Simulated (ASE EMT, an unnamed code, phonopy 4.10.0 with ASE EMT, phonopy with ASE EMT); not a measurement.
**Cu3Pd (Pm-3m once relaxed): interatomic potentials against DFT phonons**

How near do fitted potentials come to DFT for the vibrations of Cu3Pd (Pm-3m once relaxed)?

Main program and level: unnamed code; DFT LDA, scalar-relativistic, plane waves, PAW (first level).

This is a report of a sequence of runs, with most program output left out.

## (1) Set-up

Symmetry: P4/mmm, No. 123, tetragonal system. Conventional cell: a = 3.697 Å, b = 3.697 Å, c = 3.659 Å, α = 90.00°, β = 90.00°, γ = 90.00°. Nearest to Cu lie 4 Pd at 2.60 Å and 8 Cu at 2.60 to 2.61 Å. Nearest to Cu lie 8 Cu at 2.60 Å and 4 Pd at 2.61 Å. Nearest to Pd lie 12 Cu at 2.60 to 2.61 Å. Farther neighbours are not listed.

## (2) A probe with smearing

A cheap run with smearing and empty bands tells whether the crystal has a gap, which sets the smearing width and the k meshes later on.

Contents of input.yaml:

```yaml
crystal:
  lattice:
    - [3.697, 0.0, 0.0]
    - [0.0, 3.697, 0.0]
    - [0.0, 0.0, 3.659]
  atoms:
    - { symbol: Cu, position: [0.0, 0.5, 0.5] }
    - { symbol: Cu, position: [0.5, 0.0, 0.5] }
    - { symbol: Cu, position: [0.5, 0.5, 0.0] }
    - { symbol: Pd, position: [0.0, 0.0, 0.0] }
kpoints:
  mp_grid: { grid: [6, 6, 6] }
hamiltonian:
  xc: lda
scf:
  occupations: { method: gaussian, width: 0.1 }
output:
  forces: true
  stress: true
  eigenvalues: true
```

Run with:

```bash
> dft run input.yaml --threads 2 --pin off --max-ram 5120MiB --backend cpu --events-out ev --progress --plain --runs-dir out
```

The job ended after 2.8 s (2 threads of Arm Neoverse V1, shared host; peak memory 0.36 GiB; 5.4 s of CPU time).

Worked out from the results:

* pressure: -10.29 GPa
* volume per atom: 12.50 Å³
* gap on the k-mesh: 0 eV

No gap opens on this mesh, so smearing is kept; the start stands at -10 GPa.

## (3) Rough relaxation

The start is far from rest, so a first relaxation with loose thresholds takes it most of the way.

Changes to input.yaml since step 2:

```diff
@@ -20 +20,6 @@
   eigenvalues: true
+relax:
+  adjacent_minimum: "off"
+  f_tol: 0.05
+  max_steps: 80
+  cell: { stress_tol: 0.5 }
```

It took 15 s on 2 threads; peak memory 0.37 GiB; 28 s of CPU time.

The steps of the relaxation:

```tsv
step	energy less that of the first step (eV)	largest force component (eV/Å)	pressure (GPa)	volume (Å³)
1	0.0000	0.0000	-10.29	50.01
2	-0.0966	0.0000	-2.62	47.72
3	-0.1025	0.0000	0.40	46.98
4	-0.1027	0.0000	0.02	47.07
5*	-0.1010	0.0000	0.03	47.07
```

Relaxation steps marked * repeat the geometry before them on a plane-wave basis chosen anew for their cell, so energy and pressure can jump there.

Forces are held to the 16 operations that the run works with; a distortion that breaks them can't arise in this run.

```tsv
conventional cell, symmetrised	before	after	change
a (Å)	3.697	3.614	-2.2 %
b (Å)	3.697	3.614	-2.2 %
c (Å)	3.659	3.604	-1.5 %
volume (Å³/atom)	12.50	11.77	-5.9 %
```

Final coordinates:

```xyz
4
Lattice="3.6139 0.0000 0.0000 0.0000 3.6139 0.0000 0.0000 0.0000 3.6038" Properties=species:S:1:pos:R:3 pbc="T T T"
Cu    0.0000    1.8070    1.8019
Cu    1.8070    0.0000    1.8019
Cu    1.8070    1.8070    0.0000
Pd    0.0000    0.0000    0.0000
```

Worked out from the results:

```
pressure        : 0.03391 GPa
volume per atom : 11.77 Å³
```

## (4) Relaxation

Harmonic phonons need atoms free of forces, and the cell at zero pressure is wanted, so the reference level first brings cell and atoms to rest.

input.yaml, the sections that differ from step 3:

```yaml
crystal:
  lattice:
    - [3.6139056649, 0.0, 0.0]
    - [0.0, 3.6139056649, 0.0]
    - [0.0, 0.0, 3.6038107768]
  atoms:
    - { symbol: Cu, position: [0.0, 0.5, 0.5] }
    - { symbol: Cu, position: [0.5, 0.0, 0.5] }
    - { symbol: Cu, position: [0.5, 0.5, 0.0] }
    - { symbol: Pd, position: [0.0, 0.0, 0.0] }
kpoints:
  mp_grid: { grid: [10, 10, 10] }
relax:
  adjacent_minimum: "off"
  f_tol: 0.005
  max_steps: 80
  cell: { stress_tol: 0.05 }
# hamiltonian, scf, output: as in step 3
```

It took 32 s on 2 threads; peak memory 0.48 GiB.

Relaxation path:

```tsv
step	energy less that of the first step (eV)	largest force component (eV/Å)	pressure (GPa)	volume (Å³)
1	0.0000	0.0000	0.18	47.07
2	0.0000	0.0000	0.06	47.10
3	-0.0001	0.0000	-0.03	47.12
4*	-0.0001	0.0000	-0.03	47.12
```

Relaxation steps marked * repeat the geometry before them on a plane-wave basis chosen anew for their cell, so energy and pressure can jump there.

The run keeps the 16 symmetry operations that it works with, so distortions that break them were not tested.

```tsv
conventional cell, symmetrised	before	after	change
a (Å)	3.614	3.612	-0.1 %
b (Å)	3.614	3.612	-0.1 %
c (Å)	3.604	3.612	+0.2 %
volume (Å³/atom)	11.77	11.78	+0.1 %
```

The relaxed structure:

```xyz
4
Lattice="3.6125 0.0000 0.0000 0.0000 3.6125 0.0000 0.0000 0.0000 3.6104" Properties=species:S:1:pos:R:3 pbc="T T T"
Cu    0.0000    1.8063    1.8052
Cu    1.8063    0.0000    1.8052
Cu    1.8063    1.8063    0.0000
Pd    0.0000    0.0000    0.0000
```

Numbers from this step:

- pressure: -0.03212 GPa
- volume per atom: 11.78 Å³

## (5) Tight relaxation

Linear response wants forces and stress near zero, so the relaxation is tightened. Mesh or smearing change with it, which can move the cell a little.

input.yaml, the sections that differ from step 4:

```yaml
crystal:
  lattice:
    - [3.6125267156, 0.0, 0.0]
    - [0.0, 3.6125267156, 0.0]
    - [0.0, 0.0, 3.6104132558]
  atoms:
    - { symbol: Cu, position: [0.0, 0.5, 0.5] }
    - { symbol: Cu, position: [0.5, 0.0, 0.5] }
    - { symbol: Cu, position: [0.5, 0.5, 0.0] }
    - { symbol: Pd, position: [0.0, 0.0, 0.0] }
scf:
  occupations: { method: methfessel_paxton, width: 0.15 }
relax:
  adjacent_minimum: "off"
  f_tol: 0.001
  max_steps: 60
  cell: { stress_tol: 0.01 }
# kpoints, hamiltonian, output: as in step 4
```

Elapsed: 37 s, on 2 threads; peak memory 0.48 GiB.

Little changed from the start: no atom moved by 0.005 Å and no cell edge by 0.1 %.

Numbers from this step:

* pressure: -3.34e-4 GPa

The pressure is down to 3.3e-4 GPa, small enough for phonons.

## (6) Linear response in the unnamed code

Linear response needs no supercell and no finite shift, so it serves as the reference.

Contents of input.yaml:

```yaml
crystal:
  lattice:
    - [3.6115468431, 0.0, 0.0]
    - [0.0, 3.6115468431, 0.0]
    - [0.0, 0.0, 3.6115071981]
  atoms:
    - { symbol: Cu, position: [0.0, 0.5, 0.5] }
    - { symbol: Cu, position: [0.5, 0.0, 0.5] }
    - { symbol: Cu, position: [0.5, 0.5, 0.0] }
    - { symbol: Pd, position: [0.0, 0.0, 0.0] }
kpoints:
  mp_grid: { grid: [8, 8, 8] }
hamiltonian:
  xc: lda
scf:
  occupations: { method: fermi_dirac, width: 0.1 }
output:
  eigenvalues: true
phonons:
  method: dfpt
  qmesh: [2, 2, 2]
  temperatures: { t_max: 1000, t_step: 50 }
  qpath:
    path:
      - [[0.0, 0.0, 0.0], [0.0, 0.50000183, 0.0], [0.50000183, 0.50000183, 0.0], [0.0, 0.0, 0.0], [0.50000183, 0.50000183, 0.49999634], [0.0, 0.50000183, 0.0]]
      - [[0.50000183, 0.50000183, 0.49999634], [0.50000183, 0.50000183, 0.0]]
    npoints: 12
```

Elapsed: 16 min, on 2 threads; peak memory 1 GiB.

Numbers from this step:

- sum-rule residual before enforcement: 3.58e-4 eV/Å²
- lowest frequency on the path: 0 cm⁻¹
- share of modes beyond 3i cm⁻¹ on the dense interpolated mesh: 0
- mean frequency: 172.7 cm⁻¹
- Debye temperature (second moment): 337 K
- logarithmic mean frequency: 162.7 cm⁻¹
- highest optical zone-centre mode (no LO-TO term): 260.1 cm⁻¹
- lowest optical zone-centre mode: 155.2 cm⁻¹
- lowest mode on the q mesh (acoustic ones at the zone centre apart): 88.59 cm⁻¹
- zero-point energy per atom: 32.11 meV
- heat capacity at 300 K: 23.45 J/(mol atoms K)
- vibrational entropy at 300 K: 31.90 J/(mol atoms K)

Frequencies (cm⁻¹) at each irreducible wavevector; negative means imaginary. Frequencies by wavevector:

```tsv
q (fractions)	star	mode 1	mode 2	mode 3	mode 4	mode 10	mode 11	mode 12
0 0 0	1	0	0	0	155.2	260.1	260.1	260.1
0 0 -0.5	1	113.7	113.7	126	126	211.5	232.7	232.7
0 -0.5 0	2	113.7	113.7	126	126	211.5	232.7	232.7
0 -0.5 -0.5	2	101.2	108	108	150.2	234.1	242.9	242.9
-0.5 -0.5 0	1	101.2	108	108	150.2	234.1	242.9	242.9
-0.5 -0.5 -0.5	1	88.59	88.59	88.59	100	275.6	275.6	275.6
```

No LO-TO term; unit eigenvectors of the mass-weighted matrix. Modes at Γ, with each element's share of the kinetic energy:

```tsv
mode	frequency (cm⁻¹)	Cu %	Pd %
1	0.0	64	36
2	0.0	64	36
3	0.0	64	36
4	155.2	70	30
5	155.2	70	30
6	155.2	70	30
7	189.8	100	0
8	189.8	100	0
9	189.8	100	0
10	260.2	66	34
11	260.2	66	34
12	260.2	66	34
```

Displacements in mode 6 (155.2 cm⁻¹), the largest set to 1:
```
Cu1  0.00  0.00 -0.07
Cu2  0.00  0.00 -0.07
Cu3  0.00  0.00  1.00
Pd4  0.00  0.00 -0.51
```

Displacements in mode 12 (260.2 cm⁻¹), the largest set to 1:
```
Cu1  0.00  0.00 -1.00
Cu2  0.00  0.00 -1.00
Cu3  0.00  0.00  0.57
Pd4  0.00  0.00  0.85
```

The lowest mode on the 2×2×2 mesh, acoustic ones at Γ apart, lies at 89 cm⁻¹.

## (7) Relaxing the cell, ASE EMT EMT

A level has its own equilibrium cell, which is sought here. A fitted potential has no electrons, so forces cost next to nothing and the supercell can be larger; its curvature is only as good as its fit.

This step: effective-medium theory potential (ASE EMT 3.29).

Contents of relax.py:

```python
import os
import numpy as np
from ase.io import read, write
from ase.calculators.emt import EMT
from ase.constraints import FixSymmetry
from ase.optimize import BFGS
from ase.filters import FrechetCellFilter

def calculator(label):
    return EMT()

atoms = read('POSCAR')
atoms.set_constraint(FixSymmetry(atoms, symprec=1e-3))
atoms.calc = calculator('relax')
opt = BFGS(FrechetCellFilter(atoms), trajectory='relax.traj')
if not opt.run(fmax=0.002, steps=80):
    raise RuntimeError('relaxation not converged')
print('cell', atoms.cell.cellpar().round(4), 'volume per atom', round(atoms.get_volume() / len(atoms), 4))
```

Contents of POSCAR:

```
Cu Pd
 1.0000000000000000
     3.6115468431109559   -0.0000000000000000    0.0000000000000000
    -0.0000000000000000    3.6115468431109559    0.0000000000000000
     0.0000000000000000    0.0000000000000000    3.6115071981046851
 Cu  Pd 
   3   1
Direct
  0.0000000000000000  0.4999999999999999  0.5000000000000000
  0.4999999999999999 -0.0000000000000000  0.5000000000000000
  0.4999999999999999  0.4999999999999999  0.0000000000000000
  0.0000000000000000  0.0000000000000000  0.0000000000000000
```

Run with:

```bash
> OMP_NUM_THREADS=2 python relax.py
```

Wall time 0.93 s (2 threads); 0.85 s of CPU time.

Relaxation path:

```tsv
step	energy less that of the first step (eV)	volume (Å³)
1	0.0000	47.11
2	-0.0139	47.40
3	-0.0567	49.36
4	-0.0568	49.47
```

```tsv
conventional cell, symmetrised	before	after	change
a (Å)	3.612	3.671	+1.6 %
b (Å)	3.612	3.671	+1.6 %
c (Å)	3.612	3.671	+1.6 %
volume (Å³/atom)	11.78	12.37	+5.0 %
```

The relaxed structure:

```xyz
4
Lattice="3.6710 0.0000 0.0000 0.0000 3.6710 0.0000 0.0000 0.0000 3.6710" Properties=species:S:1:pos:R:3 pbc="T T T"
Cu    0.0000    1.8355    1.8355
Cu    1.8355    0.0000    1.8355
Cu    1.8355    1.8355    0.0000
Pd    0.0000    0.0000    0.0000
```

Worked out from the results:

```yaml
volume_per_atom: 12.37 Å³
```

Its volume is 5.0 % above that of the first level.

## (8) Forces on displaced supercells, ASE EMT EMT (own cell)

Moving one atom of a 3×3×3 supercell by 0.02 Å and reading all forces gives a row of force constants; symmetry keeps the number of cells small.

Contents of forces.py:

```python
import os
import numpy as np
from ase.io import read, write
from ase.calculators.emt import EMT
from glob import glob

def calculator(label):
    return EMT()

forces = []
for name in sorted(glob('POSCAR-*')):
    atoms = read(name, format='vasp')
    atoms.calc = calculator(name.replace('POSCAR', 'disp'))
    forces.append(atoms.get_forces())
    print(name, 'energy', round(atoms.get_potential_energy(), 6), 'eV  largest force', round(float(abs(forces[-1]).max()), 5), 'eV/A', flush=True)
np.save('forces.npy', np.array(forces))
```

Contents of POSCAR:

```
Cu Pd
 1.0000000000000000
     3.6709616000000009    0.0000000000000000    0.0000000000000000
     0.0000000000000000    3.6709616000000009    0.0000000000000000
     0.0000000000000000    0.0000000000000000    3.6709616000000009
 Cu  Pd 
   3   1
Direct
  0.0000000000000000  0.5000000000000000  0.5000000000000000
  0.5000000000000000  0.0000000000000000  0.5000000000000000
  0.5000000000000000  0.5000000000000000  0.0000000000000000
  0.0000000000000000  0.0000000000000000  0.0000000000000000
```

Contents of displace.py:

```python
import phonopy
from phonopy.interface.calculator import read_crystal_structure, write_supercells_with_displacements

cell, info = read_crystal_structure('POSCAR', interface_mode='vasp')
ph = phonopy.Phonopy(cell, supercell_matrix=[3, 3, 3], primitive_matrix='P')
ph.generate_displacements(distance=0.02)
write_supercells_with_displacements('vasp', ph.supercell, ph.supercells_with_displacements)
ph.save('phonopy_disp.yaml')
print(len(ph.supercells_with_displacements), 'displaced supercells of', len(ph.supercell), 'atoms')
```

Run with:

```bash
> python displace.py
> OMP_NUM_THREADS=2 python forces.py
```

Run time: 0.69 s. Hardware: 2 threads.

The largest force components lie between 0.12 and 0.20 eV/Å.

## (9) From forces to phonons, ASE EMT EMT (own cell)

Forces over shifts give the constants, symmetry fills in the rest, and the drift of the forces is removed so that the acoustic modes vanish at Γ. Only wavevectors that fit the supercell are exact.

Contents of phonons.py:

```python
import numpy as np
import phonopy

ph = phonopy.load('phonopy_disp.yaml', produce_fc=False, is_nac=False)
f = np.load('forces.npy')
ph.forces = f - f.mean(axis=1, keepdims=True)
ph.produce_force_constants()
ph.symmetrize_force_constants()
ph.run_mesh([3, 3, 3], is_gamma_center=True)
for q, w, x in zip(ph.mesh.qpoints, ph.mesh.weights, ph.mesh.frequencies):
    print('q', np.round(q, 4), 'weight', w, 'THz', np.round(x, 3))
ph.run_mesh([15, 15, 15], is_gamma_center=True)
ph.run_thermal_properties(temperatures=[100, 300], cutoff_frequency=0.05)
for t, F, S, C in zip(*ph.thermal_properties.thermal_properties):
    print(f'T {t:.0f} K  F {F:.3f} kJ/mol  S {S:.3f} J/K/mol  Cv {C:.3f} J/K/mol')
```

Run with:

```bash
> python phonons.py
```

Worked out from the results:

```
mean frequency                                                     : 164.9 cm⁻¹
Debye temperature (second moment)                                  : 321 K
logarithmic mean frequency                                         : 155.3 cm⁻¹
highest optical zone-centre mode (no LO-TO term)                   : 250.0 cm⁻¹
lowest optical zone-centre mode                                    : 154.6 cm⁻¹
lowest mode on the q mesh (acoustic ones at the zone centre apart) : 72.64 cm⁻¹
zero-point energy per atom                                         : 30.66 meV
heat capacity at 300 K                                             : 23.58 J/(mol atoms K)
vibrational entropy at 300 K                                       : 33.00 J/(mol atoms K)
```

No LO-TO term; unit eigenvectors of the mass-weighted matrix. Modes at Γ, with each element's share of the kinetic energy:

```tsv
mode	frequency (cm⁻¹)	symmetry	Cu %	Pd %
1	0.0	T1u	64	36
2	0.0	T1u	64	36
3	0.0	T1u	64	36
4	154.6	T1u	63	37
5	154.6	T1u	63	37
6	154.6	T1u	63	37
7	186.3	T2u	100	0
8	186.3	T2u	100	0
9	186.3	T2u	100	0
10	250.0	T1u	73	27
11	250.0	T1u	73	27
12	250.0	T1u	73	27
```

Frequencies (cm⁻¹) at each irreducible wavevector; negative means imaginary. Frequencies by wavevector:

```tsv
q (fractions)	star	mode 1	mode 2	mode 3	mode 4	mode 10	mode 11	mode 12
0 0 0	1	0	0	0	154.6	250	250	250
0.3333 0 0	6	84.44	84.44	123.5	144.2	218.1	234.2	234.2
0.3333 0.3333 0	12	72.64	121	122.4	128.4	217.4	223.7	225.4
0.3333 0.3333 0.3333	8	88.22	88.22	115.2	115.2	232.7	244.2	244.2
```

Phonopy, no LO-TO term. The phonon branches at the labelled points (cm⁻¹):

```tsv
point	branch 1	branch 2	branch 3	branch 4	branch 9	branch 10	branch 11	branch 12
Γ	0	0	0	155	186	250	250	250
halfway	65	65	95	151	191	232	241	241
X	112	112	126	126	212	212	221	221
halfway	102	103	131	132	205	210	217	225
M	98	100	100	141	193	220	220	223
halfway	55	93	136	138	202	228	231	232
Γ	0	0	0	155	186	250	250	250
halfway	76	76	131	131	181	225	238	238
R	86	86	86	98	224	253	253	253
halfway	101	105	119	120	202	224	235	242
X	112	112	126	126	212	212	221	221
jump to R	86	86	86	98	224	253	253	253
halfway	96	96	98	123	214	242	242	242
M	98	100	100	141	193	220	220	223
```

Phonopy on the run's constants, 15x15x15 mesh, Gaussian sigma 2.0 cm-1. Phonon density of states against wavenumber; read off at these points; values in 1/cm⁻¹/cell:

```tsv
wavenumber (cm⁻¹)	Cu	Pd
-5.0	8.3e-6	0
0.0	1.1e-4	5.7e-5
5.0	5.0e-6	5.0e-6
10.0	3.7e-5	2.3e-5
15.0	6.1e-4	3.4e-4
20.0	4.8e-4	2.7e-4
25.0	0.00115	6.5e-4
30.0	0.00207	0.00116
35.0	0.00187	0.00105
40.0	0.00274	0.00154
45.0	0.00523	0.00296
50.0	0.00334	0.0019
55.0	0.00621	0.00356
60.0	0.00844	0.00487
65.0	0.00753	0.00441
70.0	0.0115	0.00682
75.0	0.0139	0.00841
80.0	0.0132	0.00823
85.0	0.0219	0.0152
90.0	0.0291	0.0262
92.3	0.0339	0.0296
95.0	0.0324	0.0278
100.0	0.0350	0.0262
102.9	0.0371	0.0258
105.0	0.0353	0.0237
110.0	0.0365	0.0220
115.0	0.0280	0.0148
120.0	0.0410	0.0195
125.0	0.0441	0.0199
130.0	0.0471	0.0240
135.0	0.0427	0.0249
140.0	0.0477	0.0280
145.0	0.0646	0.0251
150.0	0.0708	0.0284
152.3	0.0744	0.0269
155.0	0.0669	0.0234
160.0	0.0552	0.0125
165.0	0.0481	0.00541
170.0	0.0463	0.00360
175.0	0.0555	0.00415
180.0	0.0545	0.00374
185.0	0.0713	0.00511
190.0	0.0853	0.00543
195.0	0.0702	0.00744
200.0	0.0570	0.00748
205.0	0.0458	0.00577
210.0	0.0379	0.00433
215.0	0.0412	0.00512
220.0	0.0628	0.0116
225.0	0.0743	0.0192
228.2	0.0856	0.0270
230.0	0.0816	0.0283
235.0	0.0812	0.0316
240.0	0.0575	0.0228
245.0	0.0353	0.0141
250.0	0.0152	0.00629
255.0	0.00146	6.2e-4
260.0	0	0
```

Harmonic thermodynamic functions per atom, summed by phonopy over a mesh off the zone centre; melting is ignored. Thermodynamic functions:

```tsv
T (K)	F_vib (meV/atom)	S (J/mol-atom/K)	C_V (J/mol-atom/K)
0	30.66	0	0
50	30.31	2.572	6.385
100	27.04	10.28	15.88
200	8.99	23.72	22.03
300	-20.67	33	23.58
400	-58.59	39.87	24.16
500	-102.8	45.3	24.44
600	-152.2	49.77	24.59
700	-205.8	53.57	24.68
800	-263	56.87	24.74
900	-323.5	59.78	24.79
1000	-386.8	62.4	24.82
```

The highest optical mode at Γ goes from 260 cm⁻¹ in the first level to 250 cm⁻¹, in a cell 5.0 % larger, which alone would push it that way.

## (10) The two compared: unnamed-code LDA and ASE EMT (own cell)

Modes are matched by rank at each shared wavevector, so modes of unlike symmetry can be paired where their order differs.

Numbers from this step:

| Item | Value |
| --- | --- |
| root-mean-square difference | 6.23 cm⁻¹ |
| largest difference | 10.19 cm⁻¹ |
| root-mean-square difference on the path | 10.1 cm⁻¹ |
| largest difference on the path | 22.5 cm⁻¹ |

Mode numbers are those of the first run; the acoustic modes at Γ are left out. Frequencies side by side, by row:

```tsv
q (reciprocal lattice)	mode	unnamed-code LDA (cm⁻¹)	ASE EMT (own cell) (cm⁻¹)
0 0 0	4	155.2	154.6
0 0 0	5	155.2	154.6
0 0 0	6	155.2	154.6
0 0 0	7	189.8	186.3
0 0 0	8	189.8	186.3
0 0 0	9	189.8	186.3
0 0 0	10	260.1	250
0 0 0	11	260.1	250
0 0 0	12	260.1	250
```

Lines: unnamed-code LDA. Phonon branches along the path, in cm⁻¹:

```tsv
point	branch 1	branch 2	branch 3	branch 4	branch 9	branch 10	branch 11	branch 12
Γ	0	0	0	155	190	260	260	260
halfway	66	66	107	150	195	246	250	250
X	114	114	126	126	212	212	233	233
halfway	108	112	136	137	220	221	232	242
M	101	108	108	150	197	234	243	243
halfway	70	96	135	147	208	238	240	250
Γ	0	0	0	155	190	260	260	260
halfway	84	84	130	130	188	227	256	256
R	89	89	89	100	222	276	276	276
halfway	104	109	119	122	199	240	252	261
X	114	114	126	126	212	212	233	233
R	89	89	89	100	222	276	276	276
halfway	101	101	101	122	210	260	263	263
M	101	108	108	150	197	234	243	243
```

The same for ASE EMT (own cell):

```tsv
point	branch 1	branch 2	branch 3	branch 4	branch 9	branch 10	branch 11	branch 12
Γ	0	0	0	155	186	250	250	250
X	112	112	126	126	212	212	221	221
M	98	100	100	141	193	220	220	223
Γ	0	0	0	155	186	250	250	250
R	86	86	86	98	224	253	253	253
X	112	112	126	126	212	212	221	221
R	86	86	86	98	224	253	253	253
M	98	100	100	141	193	220	220	223
```

Differences on the mesh leave out the acoustic modes at Γ and count each listed wavevector once.

The two meshes share Γ alone, where the optical modes differ by 10.2 cm⁻¹ at most; along the path, away from Γ and branch by branch, the interpolated bands part by up to 22 cm⁻¹.

(Continued in part 2 of 2.)

[Host names and launcher messages were left out of these logs when they were recorded.]

[Logs are printed without paths, hosts, clocks, repeated set-up lines and the standing remarks that a program may print on its own settings, such as how far it seeks lower states.]

[Hosts, paths, dates, database ids (printed as entryN), source tags and the programs' standing remarks are cut or masked in the printed files.]
